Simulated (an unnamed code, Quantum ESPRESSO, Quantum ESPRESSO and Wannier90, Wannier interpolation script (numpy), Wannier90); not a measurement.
# SnP: intrinsic spin Hall effect

Wanted: a Wannier model of SnP with spin–orbit coupling and its spin Hall conductivity.

Main program and level: Quantum ESPRESSO and Wannier90; PBEsol, plane waves, spinors with spin–orbit coupling; Wannier interpolation.

## 1. Starting point

The structure is cubic, space group Fm-3m (No. 225). The conventional cell has a = 5.559 Å, b = 5.559 Å, c = 5.559 Å, α = 90.00°, β = 90.00°, γ = 90.00°. Nearest to Sn lie 6 P at 2.78 Å. Nearest to P lie 6 Sn at 2.78 Å. Farther neighbours are not listed.

The cell is taken from the Materials Project. The cell comes from a database of computed structures and need not be a phase that has been made.

## 2. SCF on spinors

A spin Hall current needs spin–orbit coupling here, so the states are spinors from the start. The run fixes the density and the energy scale for the windows of the Wannier step.

scf.in

```
&control
  calculation = 'scf', prefix = 'w', outdir = './tmp', pseudo_dir = './pseudo'
/
&system
  ibrav = 0, nat = 2, ntyp = 2
  ecutwfc = 61
  occupations = 'smearing', smearing = 'mv', degauss = 0.009996
  nbnd = 29
  noncolin = .true., lspinorb = .true.
/
&electrons
  conv_thr = 1e-09, mixing_beta = 0.2, mixing_mode = 'plain', electron_maxstep = 100
/
CELL_PARAMETERS angstrom
 0.00000000 2.77933635 2.77933635
 2.77933635 0.00000000 2.77933635
 2.77933635 2.77933635 0.00000000
ATOMIC_SPECIES
 Sn 1.0 Sn.upf
 P 1.0 P.upf
ATOMIC_POSITIONS crystal
 Sn 0.50000000 0.50000000 0.50000000
 P 0.00000000 0.00000000 0.00000000
K_POINTS automatic
 7 7 7 0 0 0
```

Command:

```sh
$ OMP_NUM_THREADS=1 mpirun -n 2 pw.x -nk 2 -in scf.in > scf.out
```

The program printed:

```text
[excerpt: banner, timings and solver notes left out]
Program PWSCF v.7.5 starts
     bravais-lattice index     =            0
     lattice parameter (alat)  =       7.4277  a.u.
     unit-cell volume          =     289.7677 (a.u.)^3
     number of atoms/cell      =            2
     number of atomic types    =            2
     number of electrons       =        19.00
     number of Kohn-Sham states=           29
     kinetic-energy cutoff     =      61.0000  Ry
     charge density cutoff     =     244.0000  Ry
     scf convergence threshold =      1.0E-09
     mixing beta               =       0.2000
     number of iterations used =            8  plain     mixing
     Exchange-correlation= PBESOL
                           (   1   4  10   8   0   0   0)
     Non magnetic calculation with spin-orbit
     celldm(1)=   7.427711  celldm(2)=   0.000000  celldm(3)=   0.000000
     celldm(4)=   0.000000  celldm(5)=   0.000000  celldm(6)=   0.000000
     crystal axes: (cart. coord. in units of alat)
               a(1) = (   0.000000   0.707107   0.707107 )
               a(2) = (   0.707107   0.000000   0.707107 )
               a(3) = (   0.707107   0.707107   0.000000 )
     reciprocal axes: (cart. coord. in units 2 pi/alat)
               b(1) = ( -0.707107  0.707107  0.707107 )
               b(2) = (  0.707107 -0.707107  0.707107 )
               b(3) = (  0.707107  0.707107 -0.707107 )
     PseudoPot. # 1 for Sn read from file:
     ./pseudo/Sn.upf
     Pseudo is Norm-conserving + core correction, Zval = 14.0
     Generated using ONCVPSP code by D. R. Hamann
     PseudoPot. # 2 for P  read from file:
     ./pseudo/P.upf
     Pseudo is Norm-conserving + core correction, Zval =  5.0
     Generated using ONCVPSP code by D. R. Hamann
     atomic species   valence    mass     pseudopotential
     Sn               14.00     1.00000     Sn( 1.00)
     P                 5.00     1.00000     P ( 1.00)
     48 Sym. Ops., with inversion, found
   Cartesian axes
     site n.     atom                  positions (alat units)
         1        Sn     tau(   1) = (   0.7071068   0.7071068   0.7071068  )
         2        P      tau(   2) = (   0.0000000   0.0000000   0.0000000  )
     number of k points=    20  Marzari-Vanderbilt smearing, width (Ry)=  0.0100
                       cart. coord. in units 2pi/alat
        k(    1) = (   0.0000000   0.0000000   0.0000000), wk =   0.0029155
        k(    2) = (   0.1010153   0.1010153  -0.1010153), wk =   0.0233236
[... cut ...]
     7.0623   7.0623   7.7239   7.7239  13.5054  13.5054  16.7343  16.7343
    17.5850  17.5850  18.5664  18.5664  21.7455
          k = 0.4041 0.2020 0.0000 (  2336 PWs)   bands (ev):
   -11.7204 -11.7204 -11.7140 -11.7140 -10.6955 -10.6955 -10.6810 -10.6810
   -10.6605 -10.6605  -1.1154  -1.1154   3.9775   3.9775   6.8626   6.8626
     8.1815   8.1815  10.0063  10.0063  13.4983  13.4983  14.6490  14.6490
    15.0420  15.0420  17.2150  17.2150  20.2053
          k =-0.2020-0.4041 0.6061 (  2322 PWs)   bands (ev):
   -11.7200 -11.7200 -11.7114 -11.7114 -10.6975 -10.6975 -10.6770 -10.6770
   -10.6575 -10.6575  -0.1116  -0.1116   2.6895   2.6895   6.4104   6.4104
     7.1427   7.1427  10.7868  10.7868  12.4119  12.4119  15.2862  15.2862
    16.0929  16.0929  17.8915  17.8915  19.5193
          k =-0.1010-0.5051 0.7071 (  2324 PWs)   bands (ev):
   -11.7193 -11.7193 -11.7133 -11.7133 -10.6997 -10.6997 -10.6825 -10.6825
   -10.6500 -10.6500   0.1667   0.1667   3.5950   3.5950   5.2860   5.2860
     6.2214   6.2214   9.2102   9.2102  14.1499  14.1499  14.7854  14.7854
    17.6990  17.6990  18.3383  18.3383  20.8590
          k = 0.0000-0.4041 0.6061 (  2325 PWs)   bands (ev):
   -11.7188 -11.7188 -11.7128 -11.7128 -10.6987 -10.6987 -10.6789 -10.6789
   -10.6541 -10.6541   0.4698   0.4698   3.0142   3.0142   5.0788   5.0788
     6.1786   6.1786  10.5205  10.5205  13.2035  13.2035  15.6074  15.6074
    16.6615  16.6615  18.3845  18.3845  19.7357
     the Fermi energy is    10.4401 ev
!    total energy              =    -171.02951966 Ry
     estimated scf accuracy    <          5.3E-10 Ry
     smearing contrib. (-TS)   =      -0.00045777 Ry
     internal energy E=F+TS    =    -171.02906189 Ry
     The total energy is F=E-TS. E is the sum of the following terms:
     one-electron contribution =     -49.38241091 Ry
     hartree contribution      =      37.02471049 Ry
     xc contribution           =     -47.68733946 Ry
     ewald contribution        =    -110.98402201 Ry
     convergence has been achieved in   9 iterations
     XML data file, charge density, pseudopotentials, collected wavefunctions
     Called by init_run:
     Called by electrons:
     Called by c_bands:
     Called by *egterg:
     Called by h_psi:
                                        0.00s GPU  (     396 calls)
     General routines
     Parallel routines
=------------------------------------------------------------------------------=
   JOB DONE.
=------------------------------------------------------------------------------=
=------------------------------------------------------------------------------=
   JOB DONE.
=------------------------------------------------------------------------------=
```

It took 21 s on 2 MPI ranks of Arm Neoverse V2, shared host; 41 s of CPU time.

This step gave:

```
Fermi energy : 10.44 eV
```

The run, held to time reversal, converged; its Fermi energy lies at 10.44 eV on this program's zero.

## 3. States along a path

A path that lies mostly off the mesh serves as the test of the interpolation.

bands.in

```
&control
  calculation = 'bands', prefix = 'w', outdir = './tmp', pseudo_dir = './pseudo', verbosity = 'low'
/
&system
  ibrav = 0, nat = 2, ntyp = 2
  ecutwfc = 61
  occupations = 'smearing', smearing = 'mv', degauss = 0.009996
  nbnd = 29
  noncolin = .true., lspinorb = .true.
/
&electrons
  conv_thr = 1e-09, mixing_beta = 0.2, mixing_mode = 'plain', electron_maxstep = 100, diago_full_acc = .true.
/
CELL_PARAMETERS angstrom
 0.00000000 2.77933635 2.77933635
 2.77933635 0.00000000 2.77933635
 2.77933635 2.77933635 0.00000000
ATOMIC_SPECIES
 Sn 1.0 Sn.upf
 P 1.0 P.upf
ATOMIC_POSITIONS crystal
 Sn 0.50000000 0.50000000 0.50000000
 P 0.00000000 0.00000000 0.00000000
K_POINTS crystal_b
6
 0.00000000 0.00000000 0.00000000 10
 0.50000000 0.00000000 0.50000000 10
 0.62500000 0.25000000 0.62500000 10
 0.37500000 0.37500000 0.75000000 10
 0.00000000 0.00000000 0.00000000 10
 0.50000000 0.50000000 0.50000000 10
```

Command:

```sh
$ OMP_NUM_THREADS=1 mpirun -n 2 pw.x -nk 2 -in bands.in > bands.out
```

The program printed:

```text
[excerpt: banner, timings and solver notes left out]
[banner, memory and clock lines left out]
     bravais-lattice index     =            0
     lattice parameter (alat)  =       7.4277  a.u.
     unit-cell volume          =     289.7677 (a.u.)^3
     number of atoms/cell      =            2
     number of atomic types    =            2
     number of electrons       =        19.00
     number of Kohn-Sham states=           29
     kinetic-energy cutoff     =      61.0000  Ry
     charge density cutoff     =     244.0000  Ry
     Exchange-correlation= PBESOL
[...]
9.4837   9.4837  11.2752  11.2752  11.6967  11.6967  11.9691  11.9691
    13.1174  13.1174  19.7640  19.7640  20.2916
          k = 0.3536 0.3536 0.3536 (  2332 PWs)   bands (ev):
   -11.7233 -11.7233 -11.7087 -11.7087 -10.7015 -10.7015 -10.6689 -10.6689
   -10.6619 -10.6619  -0.3732  -0.3732   1.6965   1.6965   9.4843   9.4843
     9.5061   9.5061  11.2373  11.2373  11.6427  11.6427  11.8901  11.8901
    13.0818  13.0818  20.1775  20.1775  20.5941
     XML data file, pseudopotentials, collected wavefunctions
                                        0.00s GPU  (    1193 calls)
                                        0.00s GPU  (    1193 calls)
```

The job ended after 46 s (2 MPI ranks; 92 s of CPU time).

## 4. Non-self-consistent run

This interface needs every point of a uniform mesh, without symmetry, and many empty states for the outer window.

nscf.in

```
&control
  calculation = 'nscf', prefix = 'w', outdir = './tmp', pseudo_dir = './pseudo', verbosity = 'low'
/
&system
  ibrav = 0, nat = 2, ntyp = 2
  ecutwfc = 61
  occupations = 'smearing', smearing = 'mv', degauss = 0.009996
  nbnd = 36
  noncolin = .true., lspinorb = .true.
  nosym = .true., noinv = .true.
/
&electrons
  conv_thr = 1e-09, mixing_beta = 0.2, mixing_mode = 'plain', electron_maxstep = 100, diago_full_acc = .true.
/
CELL_PARAMETERS angstrom
 0.00000000 2.77933635 2.77933635
 2.77933635 0.00000000 2.77933635
 2.77933635 2.77933635 0.00000000
ATOMIC_SPECIES
 Sn 1.0 Sn.upf
 P 1.0 P.upf
ATOMIC_POSITIONS crystal
 Sn 0.50000000 0.50000000 0.50000000
 P 0.00000000 0.00000000 0.00000000
K_POINTS crystal
64
 0.0000000000 0.0000000000 0.0000000000 0.01562500
 0.0000000000 0.0000000000 0.2500000000 0.01562500
 0.0000000000 0.0000000000 0.5000000000 0.01562500
 ... (the rest of the uniform mesh)
```

Command:

```sh
$ OMP_NUM_THREADS=1 mpirun -n 2 pw.x -nk 2 -in nscf.in > nscf.out
```

The program printed:

```text
[excerpt: banner, timings and solver notes left out]
[banner, memory and clock lines left out]
     bravais-lattice index     =            0
     lattice parameter (alat)  =       7.4277  a.u.
     unit-cell volume          =     289.7677 (a.u.)^3
     number of atoms/cell      =            2
     number of atomic types    =            2
     number of electrons       =        19.00
     number of Kohn-Sham states=           36
     kinetic-energy cutoff     =      61.0000  Ry
     charge density cutoff     =     244.0000  Ry
[...]
-11.7225 -11.7225 -11.7149 -11.7149 -10.6940 -10.6940 -10.6771 -10.6771
   -10.6720 -10.6720  -2.0220  -2.0220   4.6673   4.6673   9.1177   9.1177
     9.2304   9.2304  11.2765  11.2765  13.1636  13.1636  13.5344  13.5344
    13.9554  13.9554  17.1070  17.1070  17.6666  17.6666  17.6709  17.6709
    22.8311  22.8311  23.0282  23.0282
     the Fermi energy is     9.5486 ev
     (compare with:    10.4401 eV, computed in scf)
     XML data file, pseudopotentials, collected wavefunctions
                                        0.00s GPU  (    1332 calls)
                                        0.00s GPU  (    1332 calls)
```

It took 65 s on 2 MPI ranks.

## 5. The interface to Wannier90

Overlaps between neighbouring points give spreads and the position operator; the spin matrices serve the spin current.

pw2wan.in

```
&inputpp
  outdir = './tmp', prefix = 'w', seedname = 'w'
  write_mmn = .true., write_amn = .true., write_spn = .true., spn_formatted = .true.
/
```

Command:

```sh
$ OMP_NUM_THREADS=1 mpirun -n 2 pw2wannier90.x -in pw2wan.in > pw2wannier90.out
```

The program printed:

```text
[excerpt: banner, timings and solver notes left out]
[banner, memory and clock lines left out]
     Reading nscf_save data
     ./tmp/w.save/
     IMPORTANT: XC functional enforced from input :
     Exchange-correlation= PBESOL
                           (   1   4  10   8   0   0   0)
     Any further DFT definition will be discarded
     Please, verify this is what you really want
     Reading collected, re-writing distributed wavefunctions
      Spin CASE ( non-collinear )
  Wannier mode is: standalone
  -----------------
  *** Reading nnkp
  -----------------
[...]
0.707107    0.707107    0.707107  1  1  1    1.000000
[... cut ...]
  *** Compute  A projections
  Number of local k points =       64
  AMN calculated
  ---------------
  *** Compute  M
  ---------------
  Number of local k points =       64
  MMN calculated
  ------------------
  *** Compute  Spin
  ------------------
  Number of local k points =       64
  SPIN calculated
  *** Orbital terms are not computed
  *** SHC terms are not computed
  ----------------
  *** Write bands
  ----------------
  *** Plot info is not printed
  *** Parity info is not printed
  ------------
  *** Stop pp
  ------------
     Internal routines:
     Internal routines:
```

The job ended after 16 s (2 MPI ranks; 32 s of CPU time).

## 6. Wannier90

The subspace is chosen for smoothness across the zone with the frozen states kept; with no localisation steps the functions are the projections of the trial orbitals on that subspace.

w.win

```
num_wann = 16
num_bands = 26
exclude_bands = 1-10
dis_win_max = 18.59
dis_froz_max = 12.98
dis_num_iter = 40
dis_conv_tol = 1e-7
dis_mix_ratio = 0.8
num_iter = 0
conv_tol = 1e-6
conv_window = 4
num_print_cycles = 50
guiding_centres = true
spinors = true
spn_formatted = true
write_u_matrices = true
begin projections
f=0.500000,0.500000,0.500000:s;p
f=0.000000,0.000000,0.000000:s;p
end projections
begin unit_cell_cart
ang
 0.00000000 2.77933635 2.77933635
 2.77933635 0.00000000 2.77933635
 2.77933635 2.77933635 0.00000000
end unit_cell_cart
begin atoms_frac
Sn 0.50000000 0.50000000 0.50000000
P 0.00000000 0.00000000 0.00000000
end atoms_frac
mp_grid = 4 4 4
begin kpoints
 0.0000000000 0.0000000000 0.0000000000
 0.0000000000 0.0000000000 0.2500000000
 0.0000000000 0.0000000000 0.5000000000
 ... (the rest of the uniform mesh)
end kpoints
```

Command:

```sh
$ OMP_NUM_THREADS=1 mpirun -n 2 wannier90.x w > wannier90.out
```

The program printed:

```text
[excerpt: banners, tables of k-points and intermediate centres left out]
                                    SYSTEM
                                    ------
                              Lattice Vectors (Ang)
                    a_1     0.000000   2.779336   2.779336
                    a_2     2.779336   0.000000   2.779336
                    a_3     2.779336   2.779336   0.000000
                   Unit Cell Volume:      42.93914  (Ang^3)
                        Reciprocal-Space Vectors (Ang^-1)
                    b_1    -1.130339   1.130339   1.130339
                    b_2     1.130339  -1.130339   1.130339
                    b_3     1.130339   1.130339  -1.130339
 *----------------------------------------------------------------------------*
 |   Site       Fractional Coordinate          Cartesian Coordinate (Ang)     |
 +----------------------------------------------------------------------------+
 | sn   1   0.50000   0.50000   0.50000   |    2.77934   2.77934   2.77934    |
 | p    1   0.00000   0.00000   0.00000   |    0.00000   0.00000   0.00000    |
 *----------------------------------------------------------------------------*
                                ------------
                                K-POINT GRID
                                ------------
             Grid size =  4 x  4 x  4      Total points =   64
 *---------------------------------- MAIN ------------------------------------*
 |  Number of Wannier Functions               :                16             |
 |  Number of Objective Wannier Functions     :                16             |
 |  Number of input Bloch states              :                26             |
[... cut ...]
                   ------------------------------------------
 +---------------------------------------------------------------------+<-- DIS
 |  Iter     Omega_I(i-1)      Omega_I(i)      Delta (frac.)    Time   |<-- DIS
 +---------------------------------------------------------------------+<-- DIS
[... further iterations ...]
             <<<      Delta < 1.000E-07  over  3 iterations     >>>
             <<< Disentanglement convergence criteria satisfied >>>
        Final Omega_I    27.61541590 (Ang^2)
 +----------------------------------------------------------------------------+
 Writing checkpoint file w.chk... done
 *------------------------------- WANNIERISE ---------------------------------*
[... further iterations ...]
 | Iter  Delta Spread     RMS Gradient      Spread (Ang^2)  |<-- CONV
 +--------------------------------------------------------------------+<-- CONV
 Initial State
      0     0.438E+02     0.0000000000       43.7845187405  <-- CONV
 Final State
  WF centre and spread    1  (  2.779336,  2.779336,  2.779336 )     1.79841721
  WF centre and spread    2  (  2.779336,  2.779336,  2.779336 )     1.79841721
  WF centre and spread    3  (  2.780911,  2.779616,  2.779671 )     3.88581199
  WF centre and spread    4  (  2.783065,  2.777595,  2.779311 )     3.88703705
  WF centre and spread    5  (  2.779142,  2.777044,  2.779100 )     3.88503343
  WF centre and spread    6  (  2.779250,  2.778862,  2.773063 )     3.88778939
  WF centre and spread    7  (  2.783002,  2.779444,  2.779583 )     3.89548603
  WF centre and spread    8  (  2.780803,  2.779310,  2.773345 )     3.88625657
  WF centre and spread    9  ( -0.000000, -0.000000, -0.000000 )     1.24037230
  WF centre and spread   10  ( -0.000000, -0.000000, -0.000000 )     1.24037230
  WF centre and spread   11  ( -0.000027, -0.002547,  0.000056 )     2.39593678
  WF centre and spread   12  (  0.001307, -0.002130, -0.000003 )     2.39657629
  WF centre and spread   13  ( -0.000037,  0.001208,  0.000970 )     2.39593035
  WF centre and spread   14  ( -0.000013,  0.002506, -0.000495 )     2.39646608
  WF centre and spread   15  (  0.000368,  0.000017, -0.000980 )     2.39875972
  WF centre and spread   16  (  0.000712, -0.000004, -0.002304 )     2.39585603
  Sum of centres and spreads ( 22.247156, 22.229595, 22.219991 )    43.78451874
         Spreads (Ang^2)       Omega I      =    27.615415896
        ================       Omega D      =     0.048611688
                               Omega OD     =    16.120491156
    Final Spread (Ang^2)       Omega Total  =    43.784518740
 Writing checkpoint file w.chk... done
 *---------------------------------------------------------------------------*
 |                               PLOTTING                                    |
 *---------------------------------------------------------------------------*
 All done: wannier90 exiting
```

Read from the output:

```yaml
gauge_invariant_spread: 27.62 Å²
diagonal_spread: 0.04861 Å²
off_diagonal_spread: 16.12 Å²
total_spread: 43.78 Å²
```

[end of part 1 of 2]

[Logs and program files are shortened in this print: banners, set-up blocks, solver, clock and traceback lines can be left out without a mark of their own.]

[Logs are printed without paths, hosts, clocks, repeated set-up lines and the standing remarks that a program may print on its own settings, such as how far it seeks lower states.]

[Hosts, paths, dates, database ids (printed as entryN), source tags and the programs' standing remarks are cut or masked in the printed files.]

[Where a cell is said to come from a database of computed structures, the database is the Materials Project.]

[Lattice constants of own cells that a recipe calls measured were typed without a cited source.]
